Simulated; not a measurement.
# C_Al (0) in a 54-atom cell of AlN (F-43m)

How does the lattice of AlN (F-43m) respond to C_Al at charge 0, and which states lie at the filling edge? The model is a cell of 54 host atoms with 1 Al taken out and 1 C put in.

Calculated with an electronic-structure code; plane-wave PAW DFT, r2SCAN; relaxation and single points of a defect supercell.

### Step 1. The structure

The cell holds 54 atoms: 26 Al, 27 N and 1 C. Cell: a = 9.269 Å, b = 9.269 Å, c = 9.269 Å, α = 60.0°, β = 60.0°, γ = 60.0°. It derives from AlN (space group F-43m). Nearest the centre at fractional (0.333, 0.667, 0.667): C35 at 0.00 Å, N34 at 1.89 Å, N30 at 1.89 Å, N18 at 1.89 Å, N36 at 1.89 Å, Al23 at 3.09 Å, Al31 at 3.09 Å, Al5 at 3.09 Å.

Coordinates:

```xyz
54
Lattice="0.0000 6.5542 6.5542 6.5542 0.0000 6.5542 6.5542 6.5542 0.0000" Properties=species:S:1:pos:R:3 pbc="T T T"
Al    0.0000    0.0000    0.0000
N     1.0924    1.0924    1.0924
Al    2.1847    2.1847    0.0000
N     3.2771    3.2771    1.0924
Al    4.3695    4.3695    0.0000
N     5.4618    5.4618    1.0924
Al    2.1847    0.0000    2.1847
N     3.2771    1.0924    3.2771
Al    4.3695    2.1847    2.1847
N     5.4618    3.2771    3.2771
Al    6.5542    4.3695    2.1847
N     7.6466    5.4618    3.2771
Al    4.3695    0.0000    4.3695
N     5.4618    1.0924    5.4618
Al    6.5542    2.1847    4.3695
N     7.6466    3.2771    5.4618
Al    8.7389    4.3695    4.3695
N     9.8313    5.4618    5.4618
Al    0.0000    2.1847    2.1847
N     1.0924    3.2771    3.2771
Al    2.1847    4.3695    2.1847
N     3.2771    5.4618    3.2771
Al    4.3695    6.5542    2.1847
N     5.4618    7.6466    3.2771
Al    2.1847    2.1847    4.3695
N     3.2771    3.2771    5.4618
Al    4.3695    4.3695    4.3695
N     5.4618    5.4618    5.4618
Al    6.5542    6.5542    4.3695
N     7.6466    7.6466    5.4618
Al    4.3695    2.1847    6.5542
N     5.4618    3.2771    7.6466
Al    6.5542    4.3695    6.5542
N     7.6466    5.4618    7.6466
C     8.7389    6.5542    6.5542
N     9.8313    7.6466    7.6466
Al    0.0000    4.3695    4.3695
N     1.0924    5.4618    5.4618
Al    2.1847    6.5542    4.3695
N     3.2771    7.6466    5.4618
Al    4.3695    8.7389    4.3695
N     5.4618    9.8313    5.4618
Al    2.1847    4.3695    6.5542
N     3.2771    5.4618    7.6466
Al    4.3695    6.5542    6.5542
N     5.4618    7.6466    7.6466
Al    6.5542    8.7389    6.5542
N     7.6466    9.8313    7.6466
Al    4.3695    4.3695    8.7389
N     5.4618    5.4618    9.8313
Al    6.5542    6.5542    8.7389
N     7.6466    7.6466    9.8313
Al    8.7389    8.7389    8.7389
N     9.8313    9.8313    9.8313
```

The host's dielectric constants go in as inputs: 4.64 for the electrons alone, 8.51 with the ions, computed on the host (DFPT, PBEsol, on the r2SCAN cell), and a cell off the functional's own equilibrium shifts the ionic part.

The cell's shortest repeat is 9.3 Å.

The total moment is held at 1 μB.

### Step 2. Relaxation, r2SCAN

Each atom starts 0.05 Å or so off its site in a random direction: a symmetric start keeps its symmetry, and would miss off-centre moves and Jahn–Teller distortions. Forces are taken at one point at (¼, ¼, ¼). The electron count is odd, so at least one spin is unpaired; this run locks the moment at 1 μB.

File q0_M1.relax/input.yaml:

```yaml
crystal:
  lattice:
    - [0.0, 6.55418986, 6.55418986]
    - [6.55418986, 0.0, 6.55418986]
    - [6.55418986, 6.55418986, 0.0]
  atoms:
    - { symbol: Al, position: [0.0, 0.0, 0.0] }
    - { symbol: "N", position: [0.08333333, 0.08333333, 0.08333333] }
    - { symbol: Al, position: [0.0, 0.0, 0.33333333] }
    - { symbol: "N", position: [0.08333333, 0.08333333, 0.41666667] }
    - { symbol: Al, position: [0.0, 0.0, 0.66666667] }
    - { symbol: "N", position: [0.08333333, 0.08333333, 0.75] }
    - { symbol: Al, position: [0.0, 0.33333333, 0.0] }
    - { symbol: "N", position: [0.08333333, 0.41666667, 0.08333333] }
    - { symbol: Al, position: [0.0, 0.33333333, 0.33333333] }
    - { symbol: "N", position: [0.08333333, 0.41666667, 0.41666667] }
    - { symbol: Al, position: [0.0, 0.33333333, 0.66666667] }
    - { symbol: "N", position: [0.08333333, 0.41666667, 0.75] }
    - { symbol: Al, position: [0.0, 0.66666667, 0.0] }
    - { symbol: "N", position: [0.08333333, 0.75, 0.08333333] }
    - { symbol: Al, position: [0.0, 0.66666667, 0.33333333] }
    - { symbol: "N", position: [0.08333333, 0.75, 0.41666667] }
    - { symbol: Al, position: [0.0, 0.66666667, 0.66666667] }
    - { symbol: "N", position: [0.08333333, 0.75, 0.75] }
    - { symbol: Al, position: [0.33333333, 0.0, 0.0] }
    - { symbol: "N", position: [0.41666667, 0.08333333, 0.08333333] }
    - { symbol: Al, position: [0.33333333, 0.0, 0.33333333] }
    - { symbol: "N", position: [0.41666667, 0.08333333, 0.41666667] }
    - { symbol: Al, position: [0.33333333, 0.0, 0.66666667] }
    - { symbol: "N", position: [0.41666667, 0.08333333, 0.75] }
    - { symbol: Al, position: [0.33333333, 0.33333333, 0.0] }
    - { symbol: "N", position: [0.41666667, 0.41666667, 0.08333333] }
    - { symbol: Al, position: [0.33333333, 0.33333333, 0.33333333] }
    - { symbol: "N", position: [0.41666667, 0.41666667, 0.41666667] }
    - { symbol: Al, position: [0.33333333, 0.33333333, 0.66666667] }
    - { symbol: "N", position: [0.41666667, 0.41666667, 0.75] }
    - { symbol: Al, position: [0.33333333, 0.66666667, 0.0] }
    - { symbol: "N", position: [0.41666667, 0.75, 0.08333333] }
    - { symbol: Al, position: [0.33333333, 0.66666667, 0.33333333] }
    - { symbol: "N", position: [0.41666667, 0.75, 0.41666667] }
    - { symbol: C, position: [0.33333333, 0.66666667, 0.66666667] }
    - { symbol: "N", position: [0.41666667, 0.75, 0.75] }
    - { symbol: Al, position: [0.66666667, 0.0, 0.0] }
    - { symbol: "N", position: [0.75, 0.08333333, 0.08333333] }
    - { symbol: Al, position: [0.66666667, 0.0, 0.33333333] }
    - { symbol: "N", position: [0.75, 0.08333333, 0.41666667] }
    - { symbol: Al, position: [0.66666667, 0.0, 0.66666667] }
    - { symbol: "N", position: [0.75, 0.08333333, 0.75] }
    - { symbol: Al, position: [0.66666667, 0.33333333, 0.0] }
    - { symbol: "N", position: [0.75, 0.41666667, 0.08333333] }
    - { symbol: Al, position: [0.66666667, 0.33333333, 0.33333333] }
    - { symbol: "N", position: [0.75, 0.41666667, 0.41666667] }
    - { symbol: Al, position: [0.66666667, 0.33333333, 0.66666667] }
    - { symbol: "N", position: [0.75, 0.41666667, 0.75] }
    - { symbol: Al, position: [0.66666667, 0.66666667, 0.0] }
    - { symbol: "N", position: [0.75, 0.75, 0.08333333] }
    - { symbol: Al, position: [0.66666667, 0.66666667, 0.33333333] }
    - { symbol: "N", position: [0.75, 0.75, 0.41666667] }
    - { symbol: Al, position: [0.66666667, 0.66666667, 0.66666667] }
    - { symbol: "N", position: [0.75, 0.75, 0.75] }
  host:
    repeats: [3, 3, 3]
    atoms:
      - { symbol: Al, position: [0.0, 0.0, 0.0] }
      - { symbol: "N", position: [0.25, 0.25, 0.25] }
basis:
  ecutwfc: 500
  xc_grid: 2
hamiltonian:
  xc: r2scan
  pseudopotentials: { kind: paw, paw: { folder: soft_1 } }
kpoints:
  mp_grid: { grid: [1, 1, 1], shift: [0.25, 0.25, 0.25] }
magnetization:
  spin_polarized: true
  initial_magnetization: 1
  spin_locking: { lock_magnetization: hard }
scf:
  occupations: { method: fixed }
  max_iter: 60
output:
  forces: true
  charged_corrections:
    epsilon: 4.64
    static_epsilon: 8.51
    defect_position: [0.333333, 0.666667, 0.666667]
relax:
  f_tol: 0.02
  max_steps: 80
  random_displacement: { amplitude: 0.05, seed: 194 }
checkpoint:
  write: "../q0_M1.relax.run"
  compress: false
  write_wavefunctions: true
  write_every: 100000
```

Started as:

```console
$ dft run input.yaml --threads 4 --pin off --max-ram 7536MiB --backend cpu --events-out ev --progress --plain --runs-dir out
```

Numbers of over 12 decimals in the logs are rounded to 6 here.

Output:

```text
[... repeated set-up lines and file paths are left out, and long positions are rounded to six places ...]
Warning: This run holds its total moment fixed (magnetization.spin_locking.lock_magnetization: hard) and mixes its density by anderson or broyden (scf.mixing.algorithm, typed or taken by auto). [...]
Engine: dft, aarch64-unknown-linux-gnu
Pseudopotentials: kind: paw
Pseudopotential: Al, paw, valence charge 3, recommended cutoff 500 eV (meta_gga), soft_1/Al.paw
Pseudopotential: N, paw, valence charge 5, recommended cutoff 500 eV (meta_gga), soft_1/N.paw
Pseudopotential: C, paw, valence charge 4, recommended cutoff 500 eV (meta_gga), soft_1/C.paw
Functional definition: r2SCAN
  parameter k0 = 0.174
  parameter k1 = 0.065
  parameter a1 = 4.9479
  exchange = r2scan_x(k0 = k0, k1 = k1, a1 = a1)
  correlation = r2scan_c
Crystal: 54 atoms, lattice volume = 563.102 Å³
Basis set: ecut = 500 eV, 14331 PW (Γ), exchange–correlation on 144×144×144 points (8 copies of the dense FFT grid, shifted against one another)
Bands: 163, of which v1, the nominal top of the filled ones, is band 109 counted from 1 (108 counted from 0)
Symmetry: 1 space group operations
k-points: 1
Non-local potential: Al, projectors of the file, l = 0: 2, l = 1: 2, l = 2: 1
Non-local potential: N, projectors of the file, l = 0: 2, l = 1: 2, l = 2: 1
Non-local potential: C, projectors of the file, l = 0: 2, l = 1: 2, l = 2: 1
PAW form: soft (Blöchl's): semilocal exchange-correlation on the pseudo side does not see the compensation charge
PAW frozen core: Al, regenerated for the run's functional (the file was generated under x = pbe(κ = 0.804, μ = 0.219515), c = pbe(β = 0.066725))
PAW frozen core: N, regenerated for the run's functional (the file was generated under x = pbe(κ = 0.804, μ = 0.219515), c = pbe(β = 0.066725))
PAW frozen core: C, regenerated for the run's functional (the file was generated under x = pbe(κ = 0.804, μ = 0.219515), c = pbe(β = 0.066725))
PAW one-centre angular grid: Al, 302 points (default); XC on 160 Gauss nodes
PAW one-centre angular grid: N, 302 points (default); XC on 160 Gauss nodes
PAW one-centre angular grid: C, 302 points (default); XC on 219 of its mesh's 2255 points in the sphere
Initial density: superposition of atomic densities (chi_scale 0.1, normalization cell, long waves kept (reshape's long-wave potential 0.11 eV rms))
Starting moments: Σ|m| = 1 μB on 54 of 54 sites
Initial wavefunctions: pseudopotential atomic-orbital guess
Functional: x = r2scan, c = r2scan; τ floored in thin density (d = 2e-4 eV/Å³)
SCF iter   1: F=—  HF=-24794.199240 eV  |F-HF|=—  |Δ(HF+E_count)|=         —  Δρ=6.90e-2 (↑6.76e-2 ↓6.90e-2)  dr2=1.31e2  dr2_τ=3.68e0  dr2_m=1.01e-1  M=1.000 μB ∫|m|=1.005 μB  β_m=1.20  ethr=3.10e-3  ⟨swp⟩=5.0  Hψ=1072  notcnv=0  defer=100
preconditioner: auto → Resta (q_TF=auto, 2.327 Å⁻¹)  ε∞=3.3  [insulator: Δε(μ)=1.051 eV  Ē_g=15.113 eV  n_scr=112 (ndim 8)  ℏωp=23.1 eV  f_vac=0.000  ε∞_Penn≈3.3]
spin=Collinear: Resta preconditioning applied to the charge; magnetization (m = ρ↑ − ρ↓) channel mixes plain (no charge-response kernel on spin).
SCF iter   2: F=—  HF=-24768.622226 eV  |F-HF|=—  |Δ(HF+E_count)|=    2.56e1  Δρ=3.53e-2 (↑3.53e-2 ↓3.52e-2)  dr2=3.43e1  dr2_τ=2.96e-1  dr2_m=5.10e-3  M=1.000 μB ∫|m|=1.097 μB  β_m=1.20  ethr=3.10e-3  ⟨swp⟩=3.0  Hψ=574  notcnv=0  defer=102  κ⁻¹=1.0e0(r=1)
SCF iter   3: F=—  HF=-24764.892568 eV  |F-HF|=—  |Δ(HF+E_count)|=    3.73e0  Δρ=1.83e-2 (↑1.83e-2 ↓1.83e-2)  dr2=4.78e0  dr2_τ=4.63e-2  dr2_m=1.08e-3  M=1.000 μB ∫|m|=1.134 μB  β_m=1.20  ethr=3.10e-3  ⟨swp⟩=2.0  Hψ=567  notcnv=0  defer=102  κ⁻¹=5.7e-2(r=2)
SCF iter   4: F=—  HF=-24765.348928 eV  |F-HF|=—  |Δ(HF+E_count)|=   4.56e-1  Δρ=1.18e-2 (↑1.18e-2 ↓1.18e-2)  dr2=1.62e0  dr2_τ=2.27e-2  dr2_m=2.74e-4  M=1.000 μB ∫|m|=1.123 μB  β_m=1.20  ethr=2.20e-3  ⟨swp⟩=2.0  Hψ=347  notcnv=0  defer=104  κ⁻¹=8.1e-3(r=3)
SCF iter   5: F=—  HF=-24765.506016 eV  |F-HF|=—  |Δ(HF+E_count)|=   1.57e-1  Δρ=2.47e-3 (↑2.45e-3 ↓2.47e-3)  dr2=8.50e-2  dr2_τ=1.78e-3  dr2_m=2.85e-4  M=1.000 μB ∫|m|=1.117 μB  β_m=1.20  ethr=7.47e-4  ⟨swp⟩=2.0  Hψ=318  notcnv=0  defer=102  κ⁻¹=5.3e-4(r=4)
SCF iter   6: F=—  HF=-24765.519052 eV  |F-HF|=—  |Δ(HF+E_count)|=   1.30e-2  Δρ=8.84e-4 (↑8.55e-4 ↓8.84e-4)  dr2=9.53e-3  dr2_τ=1.48e-4  dr2_m=5.79e-5  M=1.000 μB ∫|m|=1.121 μB  β_m=1.20  ethr=3.92e-5  ⟨swp⟩=3.0  Hψ=400  notcnv=0  defer=105  κ⁻¹=7.4e-5(r=5)
SCF iter   7: F=—  HF=-24765.520880 eV  |F-HF|=—  |Δ(HF+E_count)|=   1.83e-3  Δρ=5.45e-4 (↑5.45e-4 ↓5.45e-4)  dr2=3.27e-3  dr2_τ=6.15e-5  dr2_m=1.26e-5  M=1.000 μB ∫|m|=1.119 μB  β_m=1.20  ethr=4.39e-6  ⟨swp⟩=2.0  Hψ=493  notcnv=0  defer=105  κ⁻¹=1.8e-5(r=6)
SCF iter   8: F=—  HF=-24765.521687 eV  |F-HF|=—  |Δ(HF+E_count)|=   8.07e-4  Δρ=1.81e-4 (↑1.69e-4 ↓1.81e-4)  dr2=4.54e-4  dr2_τ=5.33e-6  dr2_m=6.51e-6  M=1.000 μB ∫|m|=1.119 μB  β_m=1.20  ethr=1.51e-6  ⟨swp⟩=2.0  Hψ=396  notcnv=0  defer=105  κ⁻¹=2.9e-6(r=7)
SCF iter   9: F=—  HF=-24765.521839 eV  |F-HF|=—  |Δ(HF+E_count)|=   1.52e-4  Δρ=7.07e-5 (↑7.07e-5 ↓7.06e-5)  dr2=7.87e-5  dr2_τ=9.29e-7  dr2_m=1.76e-6  M=1.000 μB ∫|m|=1.119 μB  β_m=1.20  ethr=2.09e-7  ⟨swp⟩=2.0  Hψ=395  notcnv=0  defer=105  κ⁻¹=8.8e-7(r=8)
[...]
relax step   6: F+E_penalty+E_count = -24768.53794419 eV  Δ(F+E_penalty+E_count) = -1.314e-1 eV  max|allowed force component| = 5.460e-1 eV/Å  Δτ_max = 0.1231 Å  (8 SCF iters, dr2 threshold 1.00e-4 eV, accepted)
relax step   7: F+E_penalty+E_count = -24768.60827450 eV  Δ(F+E_penalty+E_count) = -7.033e-2 eV  max|allowed force component| = 2.641e-1 eV/Å  Δτ_max = 0.1011 Å  (7 SCF iters, dr2 threshold 1.00e-4 eV, accepted)
relax step   8: F+E_penalty+E_count = -24768.62437341 eV  Δ(F+E_penalty+E_count) = -1.610e-2 eV  max|allowed force component| = 2.755e-1 eV/Å  Δτ_max = 0.0391 Å  (7 SCF iters, dr2 threshold 1.63e-5 eV, accepted)
relax step   9: F+E_penalty+E_count = -24768.62890163 eV  Δ(F+E_penalty+E_count) = -4.528e-3 eV  max|allowed force component| = 7.049e-2 eV/Å  Δτ_max = 0.0302 Å  (7 SCF iters, dr2 threshold 1.78e-5 eV, accepted)
[...]
relax step  10: F+E_penalty+E_count = -24768.62989321 eV  Δ(F+E_penalty+E_count) = -9.916e-4 eV  max|allowed force component| = 1.419e-2 eV/Å  Δτ_max = 0.0048 Å  (7 SCF iters, accepted)
NSCF: frozen V_eff on 1 k-points
the band table was solved once a step of the walk had ended and its energy, with any forces and stress, was formed, with the checks that follow a solve (1920 applications of the Hamiltonian). They found nothing against the state; [...]
iter 1 solved again at ethr=2.17e-11 eV; its pass at ethr=3.10e-3 eV (dr2=4.71e-8 eV) is discarded
SCF iter   1: F=—  HF=-24768.629893 eV  |F-HF|=—  |Δ(HF+E_count)|=         —  Δρ=1.74e-6 (↑1.66e-6 ↓1.74e-6)  dr2=4.70e-8  dr2_τ=4.81e-10  dr2_m=7.08e-10  M=1.000 μB ∫|m|=1.151 μB  β_m=1.20  ethr=2.17e-11  ⟨swp⟩=1.0  Hψ=910  notcnv=0
SCF iter   2: F=-24768.629893 eV  HF=-24768.629893 eV  |F-HF|=7.61e-9  |Δ(HF+E_count)|=   8.92e-9  Δρ=1.22e-6 (↑1.20e-6 ↓1.22e-6)  dr2=2.41e-8  dr2_τ=1.96e-10  dr2_m=3.98e-11  M=1.000 μB ∫|m|=1.151 μB  ethr=2.17e-11  ⟨swp⟩=3.0  Hψ=672  notcnv=0
SCF 11 converged in 2 iterations: F = -24768.629893 eV  dr2 = 2.41e-8
NSCF: frozen V_eff on 1 k-points
the band table was solved once a step of the walk had ended and its energy, with any forces and stress, was formed, with the checks that follow a solve (1274 applications of the Hamiltonian). They found nothing against the state; [...]
SCF converged after 2 iterations
Stability not checked: this state was not tested for a lower state beside it, because the mixer in use, unlike msr1, does not test its closes by its own steps (another_mixer; see scf.mixing.algorithm and scf.lower_state_search)
Magnetization: 1.0000 μB (109.0000 up, 108.0000 down)
Absolute magnetization: 1.1545 μB (∫|ρ↑−ρ↓|, with the PAW one-centre terms)
Spin contamination: 0.0077 ħ² per cell (⟨S²⟩ above its minimum at these occupations)
Per-site moments (μB) at R_I (Å): [(-1.6932614612983056e-5, 0.778752), (0.000594869, 0.775885), (-2.65489702135552e-5, 0.779369), [... 51 left out ...]
Free energy (F): -24768.629893 eV
Harris-Foulkes:  -24768.629893 eV  (|F-HF|=7.61e-9)
Internal energy: -24768.629893 eV  (E = F + TS)
E sigma→0 (E₀):  -24768.629893 eV
Fermi energy:    9.024706 (↑ 9.024706, ↓ 7.893853) eV
--- Per-component energies (eV) ---
  E_band       = 277.231577
  E_kinetic    = 4311.429334
  E_local      = -5899.145790  (includes V_loc(G=0)·N_el)
  E_nonlocal   = 1186.446593
  E_hartree    = 2188.299429
  E_xc         = -2602.461049
  E_vxc        = -3203.130373  (∫ρ·V_xc dr)
  E_paw        = -15959.101166  (= ΣΔE_a)
  E_vpaw       = -666.554319  (= ΣTr[D̂ρ^β])
  E_aug_tail   = -0.000112  (compensation charges beyond the density's cutoff)
  E_vtau       = 171.587908  (kinetic-family band-sum trace: ∫τ·v_τ [+ j·A + Jᵃ·Aᵃ] dr)
  E_ewald      = -7991.711298
  E_core_change = -2.385834  (= ΣΔE_core)
  E_smearing   = -0.000000  (= −TS)
  E_closure    = -0.000000  (closes the sum)
  Σ components = -24768.629893   (vs F -24768.629893, Δ=0.00e0)
--- Forces (eV/Å), atoms counted from 1 ---
  atom   1  Al     0.00368949     0.00057708    -0.00147941
  atom   2  N     -0.00095409    -0.00138193     0.00102124
  [... 2 atoms left out ...]
  atom   5  Al     0.00600538    -0.00716724    -0.00722171
  [... 7 atoms left out ...]
  atom  13  Al     0.00329197    -0.00234569    -0.00655887
  [... 4 atoms left out ...]
  atom  18  N     -0.00257901     0.00149653     0.00262137
  [... 4 atoms left out ...]
  atom  23  Al     0.01383473    -0.00218421     0.00204484
  [... 6 atoms left out ...]
  atom  30  N      0.00221505    -0.00276835     0.00426103
  atom  31  Al     0.01381535     0.00362817    -0.00293366
  [... 2 atoms left out ...]
  atom  34  N      0.00119986     0.00298899    -0.00414982
  atom  35  C     -0.00605750     0.00863399     0.00335363
  atom  36  N     -0.00710151    -0.00049287     0.00020785
  [... 16 atoms left out ...]
  atom  53  Al     0.00449617    -0.00485575    -0.00470685
  [... 1 atom left out ...]
  max |Σ_I F_I| component: 1.90e-2 eV/Å
--- Band table (eV) ---
  k-point 0 ↑: bands = ["-11.0777", "-8.8680", "-8.3560", "-8.3289", [... 155 left out ...] "17.9138", "17.9611", "18.2589", "18.2753"]
  k-point 0 ↓: bands = ["-10.7371", "-8.8526", "-8.3201", "-8.2739", [... 155 left out ...] "17.9545", "18.0167", "18.3062", "18.3379"]
--- Relaxed structure (10 steps of the walk, 10 accepted, 0 SCFs on fresh bases) ---
  F+E_penalty+E_count = -24768.62989321 eV   max|allowed force component| = 1.419e-2 eV/Å
  atoms:
    - { symbol: Al, position: [-0.000955, -0.000571, -0.000573] }
    - { symbol: N, position: [0.079751, 0.084586, 0.084604] }
    [... 2 atoms left out ...]
    - { symbol: Al, position: [-0.006950, -0.002525, 0.671159] }
    [... 7 atoms left out ...]
    - { symbol: Al, position: [-0.006991, 0.671168, -0.002498] }
    [... 4 atoms left out ...]
    - { symbol: N, position: [0.046651, 0.762268, 0.762295] }
    [... 4 atoms left out ...]
    - { symbol: Al, position: [0.329778, -0.003332, 0.663604] }
    [... 6 atoms left out ...]
    - { symbol: N, position: [0.417848, 0.452251, 0.732167] }
    - { symbol: Al, position: [0.329779, 0.663633, -0.003382] }
    [... 2 atoms left out ...]
    - { symbol: N, position: [0.417833, 0.732204, 0.452228] }
    - { symbol: C, position: [0.420928, 0.637481, 0.637425] }
    - { symbol: N, position: [0.415616, 0.732427, 0.732393] }
    [... 16 atoms left out ...]
    - { symbol: Al, position: [0.670480, 0.661760, 0.661776] }
    [... 1 atom left out ...]
```

The job ended after 3 min (4 threads of Arm Neoverse V1, shared host; peak memory 1.8 GiB).

Step by step:

| step | energy less that of the first step (eV) | largest force component (eV/Å) |
| --- | --- | --- |
| 1 | 0.0000 | 1.7244 |
| 2 | -1.1968 | 1.2982 |
| 3 | -2.0079 | 0.8489 |
| 4 | -2.5279 | 1.0615 |
| 5 | -2.8847 | 0.7770 |
| 6 | -3.0161 | 0.5460 |
| 7 | -3.0864 | 0.2641 |
| 8 | -3.1025 | 0.2755 |
| 9 | -3.1070 | 0.0705 |
| 10 | -3.1080 | 0.0142 |

The atoms that moved most (Å, from the sites as typed, ahead of the random displacement):

| atom | dx | dy | dz | length |
| --- | --- | --- | --- | --- |
| C35 | -0.383 | 0.383 | 0.383 | 0.663 |
| N30 | 0.116 | -0.109 | 0.241 | 0.289 |
| N34 | 0.117 | 0.241 | -0.109 | 0.289 |
| N36 | -0.230 | -0.122 | -0.122 | 0.288 |
| N18 | 0.161 | -0.160 | -0.160 | 0.277 |
| N50 | 0.075 | -0.020 | -0.072 | 0.106 |
| N42 | 0.075 | -0.072 | -0.020 | 0.106 |
| N54 | 0.022 | -0.073 | -0.073 | 0.105 |

The largest force component ends at 0.0142 eV/Å, within the tolerance of 0.02 eV/Å. The energy fell by 3.11 eV, counted from the randomly displaced start.

Neighbours of C35 at the end:

| atom | distance (Å) |
| --- | --- |
| N34 | 1.495 |
| N30 | 1.495 |
| N36 | 1.497 |
| Al53 | 2.558 |
| Al51 | 2.563 |
| Al47 | 2.564 |
| N18 | 2.833 |
| N52 | 3.104 |
| N48 | 3.104 |
| N46 | 3.106 |
| Al31 | 3.106 |
| Al23 | 3.106 |
| Al21 | 3.107 |
| Al25 | 3.108 |
| Al29 | 3.112 |
| Al33 | 3.112 |

Among the atoms that came to bonding distance: N30–C35 1.50 Å (from 1.89); N34–C35 1.50 Å (from 1.89); N36–C35 1.50 Å (from 1.89).

(Continued in part 2 of 2.)

[Logs are printed without paths, hosts, clocks, repeated set-up lines and the standing remarks that a program may print on its own settings, such as how far it seeks lower states.]

[Hosts, paths, dates, database ids (printed as entryN), source tags and the programs' standing remarks are cut or masked in the printed files.]

[A defect's name tells the site on which it was built; relaxed atoms can leave that site.]

[For some hosts the program warned that the k-mesh of the response run may be too coarse for force constants and the static dielectric constant; such warnings are not shown here.]
